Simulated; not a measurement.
# MgO (Fm-3m): Nb_Mg, q = −1, part 2 of 2

Aim: the structure, spin and electronic states of Nb_Mg in MgO (Fm-3m) with charge −1. The model is a cell of 54 host atoms with 1 Mg taken out and 1 Nb put in.

Plane-wave PAW DFT, r2SCAN; relaxation and single points of a defect supercell at fixed charge in a uniform background.

So far: Starting point; Relaxation, r2SCAN.

## (3) Levels and charges at this geometry

Level of this step: plane-wave PAW DFT, r2SCAN; single point of a charged defect supercell on the structure relaxed with r2SCAN; PAW set soft_1.

Defect states can disperse in a cell of this size, so the energy is taken again at a 2×2×2 shifted mesh, on the relaxed structure. This run also reports how far each state near the gap is spread, and the spin density at the nuclei.

The sampling is now a 2×2×2 shifted mesh.

Input file qm1_M4.point/input.yaml:

```yaml
crystal:
  checkpoint: "../qm1_M4.relax.run"
  host: checkpoint
total_charge: -1
basis:
  ecutwfc: 500
  xc_grid: 2
hamiltonian:
  xc: r2scan
  pseudopotentials: { kind: paw, paw: { folder: soft_1 } }
kpoints:
  mp_grid: { grid: [2, 2, 2], shift: [0.5, 0.5, 0.5] }
magnetization:
  spin_polarized: true
  initial_magnetization: 4
  spin_locking: { lock_magnetization: hard }
scf:
  occupations: { method: fermi_dirac, width: 0.01 }
  max_iter: 80
output:
  forces: true
  eigenvalues: true
  charged_corrections:
    epsilon: 3.24
    static_epsilon: 10.37
    defect_position: [0.666667, 0.666667, 0.333333]
  eigenstates: { localisation: true }
  populations: true
  efg: {}
  band_densities: [{ bands: [v1, v1] }, { bands: [c1, c1] }]
  write_density: true
  write_potential: true
  volumetric_format: npy
checkpoint:
  read: "../qm1_M4.relax.run"
  write: "../qm1_M4.point.run"
  compress: false
  write_wavefunctions: false
  write_every: 100000
```

Started as:

```sh
$ dft run input.yaml --threads 4 --pin off --max-ram 15073MiB --backend cpu --events-out ev --progress --plain --runs-dir out
```

Numbers of over 12 decimals in the logs are rounded to 6 here.

What it wrote:

```text
[...]
crystal.checkpoint: the structure is that of <dir>, a `relax` run, at its step 5: its result, under r2scan at a charge of -1 e; 54 atoms read, 1 with a starting moment; crystal.structure_sha256 for this input is
Nb: output.efg is read without spin–orbit coupling, which moves field gradients at and beside such atoms by some per cent and up to a factor of two; PAW files take it under magnetization.noncollinear and magnetization.spin_orbit
[...]
Crystal: 54 atoms, lattice volume = 502.776 Å³
Basis set: ecut = 500 eV, 12675 PW (Γ), exchange–correlation on 144×144×144 points (8 copies of the dense FFT grid, shifted against one another)
Bands: 274, of which v1, the nominal top of the filled ones, is band 218 counted from 1 (217 counted from 0)
Symmetry: 1 space group operations
[...]
k-points: 4 of 8 (time reversal used)
[...]
Stability of the state it starts from, as read at its close in the collinear treatment: not read, because the mixer in use, unlike msr1, does not test its closes by its own steps (another_mixer); its run was given moments
Starting moments: Σ|m| = 4 μB on 1 of 54 sites; this step starts from the density that it was given
[...]
SCF iter   9: F=-70072.711435 eV  HF=-70072.711435 eV  |F-HF|=1.14e-8  |Δ(HF+E_count)|=   7.19e-8  Δρ=1.67e-6 (↑1.66e-6 ↓1.67e-6)  dr2=4.02e-8  dr2_τ=6.47e-10  dr2_m=7.45e-10  M=4.000 μB ∫|m|=4.051 μB  ethr=2.29e-11  ⟨swp⟩=10.9  Hψ=12612  notcnv=0
SCF 1 converged in 9 iterations: F = -70072.711435 eV  dr2 = 4.02e-8
[...]
this state was not tested for a lower state beside it, because the mixer in use, unlike msr1, does not test its closes by its own steps (another_mixer; see scf.mixing.algorithm and scf.lower_state_search)
SCF converged after 9 iterations
Magnetization: 4.0000 μB (220.0000 up, 216.0000 down)
Absolute magnetization: 4.0539 μB (∫|ρ↑−ρ↓|, with the PAW one-centre terms)
[...]
Per-site moments (μB) at R_I (Å): [(0.00354877, 0.829228), (0.011521, 0.863339), (0.0048931, 0.867205), [... 51 left out ...]
Free energy (F): -70072.711435 eV
[...]
Internal energy: -70072.711435 eV  (E = F + TS)
E sigma→0 (E₀):  -70072.711435 eV
Fermi energy:    14.612637 (↑ 15.297153, ↓ 11.139127) eV
[...]
--- Forces (eV/Å), atoms counted from 1 ---
  atom   1  Mg     0.00679038     0.00459200    -0.02864354
  atom   2  O     -0.00318023    -0.00314849     0.00599015
  [... 10 atoms left out ...]
  atom  13  Mg     0.03186353    -0.00075023    -0.03183863
  [... 14 atoms left out ...]
  atom  28  O     -0.00663884     0.00563718    -0.11846131
  [... 3 atoms left out ...]
  atom  32  O     -0.02023150    -0.11690469     0.00487072
  [... 1 atom left out ...]
  atom  34  O      0.12013591     0.02086656     0.00596274
  [... 2 atoms left out ...]
  atom  37  Mg     0.00108049     0.02931316    -0.02899635
  [... 6 atoms left out ...]
  atom  44  O     -0.11764696    -0.01968636    -0.00733868
  [... 1 atom left out ...]
  atom  46  O      0.01968676     0.11936186    -0.00574743
  [... 2 atoms left out ...]
  atom  49  Mg     0.02457821     0.02480709    -0.00865690
  atom  50  O      0.00676730    -0.00504188     0.11835663
  atom  51  Nb    -0.00095363    -0.00057161    -0.00018556
  [... 3 atoms left out ...]
  max |Σ_I F_I| component: 3.44e-2 eV/Å
--- PAW observables at the nuclei: V_zz in 10²¹ V/m², potentials from the cell's mean, atoms counted from 1 ---
  [... 24 lines on atoms farther from the defect left out ...]
  atom  13  Mg V_zz =    +0.185887   η = 0.8022   by run symmetry: allowed
            electrostatic potential = -1106.033622 V   contact ρ = 7811.948339 e/Å³   contact ρ_s (e/Å³): all electrons +0.461469, valence +0.451966
  [... 28 lines on atoms farther from the defect left out ...]
  atom  28  O  V_zz =    +0.889518   η = 0.0379   by run symmetry: allowed
[...]
atom  32  O  V_zz =    +0.888644   η = 0.0488   by run symmetry: allowed
[...]
atom  34  O  V_zz =    +0.888929   η = 0.0603   by run symmetry: allowed
[...]
atom  37  Mg V_zz =    +0.193222   η = 0.6186   by run symmetry: allowed
[...]
atom  44  O  V_zz =    +0.888629   η = 0.0608   by run symmetry: allowed
[...]
atom  46  O  V_zz =    +0.888975   η = 0.0484   by run symmetry: allowed
[...]
atom  49  Mg V_zz =    +0.226677   η = 0.2997   by run symmetry: allowed
[...]
atom  50  O  V_zz =    +0.888985   η = 0.0375   by run symmetry: allowed
[...]
atom  51  Nb V_zz =    +0.182517   η = 0.3966   by run symmetry: allowed
[...]
--- Charged-cell corrections in eV (Makov–Payne, q = -1.000 e, ε = 3.240 of the electrons, 10.370 with the ions) ---
[...]
E_corr1          = +0.807157  (monopole, q²α_M/2εL)
  F Makov-Payne    = n/a  (the rows are of the electrons' constant alone; dft place-levels tells what screens the charge)
[...]
--- Band table (eV; the first three rows and the last of 8) ---
[...]
[... further k-points left out ...]
--- Löwdin populations: 54 sites ---
  site symbol       q [e]    m [muB]
     0     Mg      8.4507     0.0157
     1      O      7.4361     0.0138
  [... 10 atoms left out ...]
    12     Mg      8.4498     0.0229
  [... 14 atoms left out ...]
    27      O      7.2899     0.0622
  [... 3 atoms left out ...]
    31      O      7.2899     0.0622
  [... 1 atom left out ...]
    33      O      7.2898     0.0622
  [... 2 atoms left out ...]
    36     Mg      8.4499     0.0230
  [... 6 atoms left out ...]
    43      O      7.2899     0.0622
  [... 1 atom left out ...]
    45      O      7.2898     0.0622
  [... 2 atoms left out ...]
    48     Mg      8.4510     0.0241
    49      O      7.2898     0.0622
    50     Nb     12.6666     2.7354
  [... 3 atoms left out ...]
  spilling = 0.008483 (of n_electrons = 436.000000)
--- Band densities, each state counted as filled ---
  window                                       electrons  max residual (eV)  cut levels
  bands: [v1, v1]                    1.000000 + 1.000000             1.5e-4           0
  bands: [c1, c1]                    1.000000 + 1.000000             1.7e-4           0
```

Run time: 2.7 min. Hardware: 4 threads of Arm Neoverse V1, shared host; peak memory 4 GiB.

Under r2SCAN at a 2×2×2 shifted mesh the largest force component on this structure is 0.12 eV/Å, so it isn't at rest in these settings.

From eigenstates.tsv, first k-point; energies on the run's zero. The participation number counts the atoms that a state is spread over, of 54; bands count from 0.

```tsv
spin	band	energy (eV)	occupation	participation	largest share on	share
down	210	7.541	1.00	25.6	O48	0.06
down	211	7.618	1.00	31.4	O38	0.04
down	212	7.703	1.00	29.7	O2	0.04
down	213	7.704	1.00	29.7	O24	0.04
down	214	8.012	1.00	30.0	O26	0.04
down	215	8.013	1.00	30.0	O26	0.04
down	216	14.258	0.00	53.7	O26	0.02
down	217	14.706	0.00	2.7	Nb51	0.60
down	218	14.717	0.00	2.6	Nb51	0.61
down	219	14.719	0.00	2.6	Nb51	0.61
down	220	16.188	0.00	53.1	O6	0.02
up	214	7.963	1.00	29.5	O26	0.04
up	215	7.963	1.00	29.5	O26	0.04
up	216	12.082	1.00	2.3	Nb51	0.65
up	217	12.088	1.00	2.3	Nb51	0.65
up	218	12.090	1.00	2.3	Nb51	0.65
up	219	14.058	1.00	53.1	Nb51	0.02
up	220	15.978	0.00	51.3	Nb51	0.03
up	221	16.336	0.00	3.5	Nb51	0.52
up	222	16.337	0.00	3.5	Nb51	0.52
up	223	16.558	0.00	49.4	O6	0.04
up	224	16.826	0.00	51.2	O26	0.03
```

Under r2SCAN at the first k-point of a 2×2×2 shifted mesh, the highest filled state is spin up, spread over 53 of 54 atoms, and the lowest empty one, 0.20 eV above it, is spin down, spread over 54 of 54 atoms.

Valence electrons by atom (Löwdin), nearest atoms first, with the excess over far atoms of the same element, which can also hold differences between inequivalent host sites (the log counts sites from 0):

```tsv
atom	distance from the centre (Å)	electrons	excess
Nb51	0.01	12.667	-
O32	2.21	7.290	-0.146
O44	2.21	7.290	-0.146
O50	2.21	7.290	-0.146
O28	2.21	7.290	-0.146
O34	2.22	7.290	-0.146
O46	2.22	7.290	-0.146
Mg49	2.98	8.451	-0.003
```

The largest moments in the atoms' spheres: Nb51 1.42, O32 0.06, O44 0.06, O50 0.06, O28 0.06, O34 0.06 μB.

Isotropic hyperfine couplings from the contact spin densities (Fermi contact term with core polarisation, no dipolar part), the largest:

```tsv
atom	isotope	distance from the centre (Å)	contact spin density (e/Å³)	A (MHz)
Nb51	93Nb	0.01	-2.40	-97.5
O32	17O	2.21	1.21	-27.3
O44	17O	2.21	1.21	-27.3
O50	17O	2.21	1.21	-27.3
O28	17O	2.21	1.21	-27.3
O34	17O	2.22	1.21	-27.3
O46	17O	2.22	1.21	-27.3
O52	17O	3.65	0.941	-21.1
O26	17O	3.64	0.941	-21.1
O54	17O	3.64	0.884	-19.8
```

Spin density in the ac plane at fractional y = 0.667, through the centre, with atoms of Mg and Nb within 0.45 Å of it.

Ten even steps from '0' (0.00 e/Å³) to '9' (0.51 e/Å³), each cell a mean:
```
0000000000000000000000000
0000000000000000000000000
0000000000000000000000000
0000000000000000000000000
0000000000000000000000000
0000000000000000000000000
0000000000000000000000000
0000000000000000000000000
0000000000000000000000000
0000000000000000000000000
0000000000000000000000000
0000000000000111100000000
0000000000001244320000000
0000000000001379863100000
0000000000001489997200000
0000000000000279889510000
0000000000000149889831000
0000000000000015899831000
0000000000000001356521000
0000000000000000112210000
0000000000000000000000000
0000000000000000000000000
0000000000000000000000000
0000000000000000000000000
```
Columns run along a (8.9 Å), rows up along c (8.9 Å). Atoms in or near the plane, at fractional coordinates: Mg at (0.00, 0.00), Mg at (0.00, 0.33), Mg at (0.00, 0.67), Mg at (0.33, 0.00), Mg at (0.33, 0.33), Mg at (0.33, 0.67), Mg at (0.67, 0.00), Nb at (0.67, 0.33), Mg at (0.67, 0.67).

Electrostatic potential energy in the ac plane at fractional y = 0.667, through the centre, with atoms of Mg and Nb within 0.45 Å of it. With pseudopotentials it is smooth inside the atoms' cores, unlike the true potential.

Values in eV, 13 rows by 16 columns, each cell a mean:
```
-54 -21   8  10  -4 -47 -37   4  11   4 -35 -50  -5  10   9 -18
  4   4   9  12  11   7   4   8  11  11   8   3   6  10  12  10
  9  11  11   8   4   7  11  12   9   5   5  10  12  11   7   4
-32   4  11   4 -37 -46  -4  11   8 -18 -52 -19   8  10  -4 -47
-68 -20   9   9 -19 -65 -39   5  10  -3 -54 -59  -4  10   5 -38
 -7  -2   9  12  10  -2  -6   6  11  11   3  -8   3  10  12   7
 10  11  11  10   9  10  11  10   9   5   6  10  11  11  10   9
-12   9  11   4 -21 -20   5  11   3 -24 -34 -11   9  10  -1 -27
-69 -15   9   7 -35 -72 -31   7   7 -24 -61 -52 -10   9   1 -53
-29 -13   8  11   5 -23 -21   5  11   5 -21 -37 -15   8  10  -1
  9   9  10  11  11  10   9  10  11  11   9   4   5   9  11  11
  3  11  11   7  -6  -2   9  12   9  -1  -5   7  11  10   3  -7
-54  -4  10   5 -40 -65 -18   9   9 -19 -66 -36   5  10  -2 -57
```
Columns run along a (8.9 Å; values clipped at the 3rd and 97th percentile), rows up along c (8.9 Å). Atoms in or near the plane, at fractional coordinates: Mg at (0.00, 0.00), Mg at (0.00, 0.33), Mg at (0.00, 0.67), Mg at (0.33, 0.00), Mg at (0.33, 0.33), Mg at (0.33, 0.67), Mg at (0.67, 0.00), Nb at (0.67, 0.33), Mg at (0.67, 0.67).

Valence density in the ac plane at fractional y = 0.667, through the centre, with atoms of Mg and Nb within 0.45 Å of it. It is the smooth field of the valence electrons, not physical close to the nuclei.

Values in e/Å³, 13 rows by 16 columns, each cell a mean:
```
10  2  0  0  1  9  4  0  0  0  6  8  0  0  0  2
 0  0  0  0  0  0  0  0  0  0  0  0  0  0  0  0
 0  0  0  0  0  0  0  0  0  0  0  0  0  0  0  0
 5  0  0  0  4  9  1  0  0  1 10  3  0  0  0  7
16  2  0  0  2 16  5  0  0  1 12 11  0  0  0  6
 1  0  0  0  0  0  1  0  0  0  0  1  0  0  0  0
 0  0  0  0  0  0  0  0  0  0  0  0  0  0  0  0
 1  0  0  0  2  2  0  0  0  2  3  1  0  0  0  3
18  2  0  0  5 20  4  0  0  2  5  4  1  0  0 10
 4  1  0  0  0  3  2  0  0  0  2  3  1  0  0  0
 0  0  0  0  0  0  0  0  0  0  0  0  0  0  0  0
 0  0  0  0  1  0  0  0  0  0  1  0  0  0  0  1
12  1  0  0  5 16  2  0  0  2 15  6  0  0  0 10
```
Columns run along a (8.9 Å), rows up along c (8.9 Å). Atoms in or near the plane, at fractional coordinates: Mg at (0.00, 0.00), Mg at (0.00, 0.33), Mg at (0.00, 0.67), Mg at (0.33, 0.00), Mg at (0.33, 0.33), Mg at (0.33, 0.67), Mg at (0.67, 0.00), Nb at (0.67, 0.33), Mg at (0.67, 0.67).

From the caveats of place-levels on the r2SCAN run of this state at a 2×2×2 shifted mesh, each cut to its opening words:

- charge −1 (4 μB): it parts from the run at its places by a charge that spreads by about 2.5 Å along one vector (1.3 Å or more is wide), by its potential at epsilon 3.24, taken [...]
- charge −1 (4 μB): a band-filling correction moves a carrier to the host's band edge, which changes its energy by -1.143 eV
- charge −1 (4 μB): its alignment with the host at atomic sites is doubtful: the cell is too small to show whether the defect's potential has decayed: take a larger one
- charge −1 (4 μB): its moments are held at its close (magnetization.spin_locking), by a field of 0.354 eV a Bohr magneton, and its energy and levels are of the state that this [...]
- charge −1 (4 μB): flagged: stability check not made

## (4) Summary of results

| Property | Result |
| --- | --- |
| charge | −1 |
| total moment | 4.00 μB, locked in the input |
| energy over the lowest state of this charge, uncorrected | 0.12 eV |
| energy gained in the first finished relaxation of this state as set up | 1.52 eV, from the randomly displaced start |
| largest displacement from the ideal sites | 0.11 Å |
| neighbours of Nb51 | O 2.21, O 2.21, O 2.21, O 2.21, O 2.21, O 2.21 Å |
| move of Nb51 off its site | 0.00 Å |
| highest filled state at the first k-point | spin up, spread over 53 of 54 atoms |
| lowest empty state at the first k-point | 0.20 eV above it, spin down, spread over 54 of 54 atoms |

In words: At charge −1 the cell relaxes by 1.52 eV from its start (a figure that depends in part on that start) in its first finished relaxation; after the last one (r2SCAN) atoms stand up to 0.11 Å from the ideal sites; at the first k-point the highest filled state is spread over 53 of 54 atoms and the lowest empty one lies 0.20 eV above it. place-levels (r2SCAN) holds charge −1 at 4 μB (lowest), 2 μB (0.05 eV over the lowest) and 0 μB (0.64 eV over the lowest), and puts (0/−1) at 5.72 eV (with band filling) above the valence top, with a gap of 5.68 eV. Another run of this charge, with another spin or start, lies 0.12 eV lower under r2SCAN at a 2×2×2 shifted mesh, a margin that sampling or further relaxation can turn. The energy fell by 1.522 eV from the randomly displaced start; against the sites as typed, O32 ends farthest off, by 0.11 Å, once the mean shift is taken out. Against a neutral run at the same places, place-levels reads the difference in charge as wide (2.51 Å where it is widest against the cell, wide from 1.26 Å); the carrier so read can be that of either run. Under r2SCAN at a 2×2×2 shifted mesh, the place-levels run that reads this state adds a band-filling term of -1.14 eV, which it does where it finds carriers beyond a band edge of the host. Limits: the images are only 8.9 Å apart; r2SCAN makes the gap too small and tends to spread out bound carriers; force components of up to 0.12 eV/Å remain in a run at the final settings.

[Logs are printed without paths, hosts, clocks, repeated set-up lines and the standing remarks that a program may print on its own settings, such as how far it seeks lower states.]

[Hosts, paths, dates, database ids (printed as entryN), source tags and the programs' standing remarks are cut or masked in the printed files.]

[A defect's name tells the site on which it was built; relaxed atoms can leave that site.]

[For some hosts the program warned that the k-mesh of the response run may be too coarse for force constants and the static dielectric constant; such warnings are not shown here.]
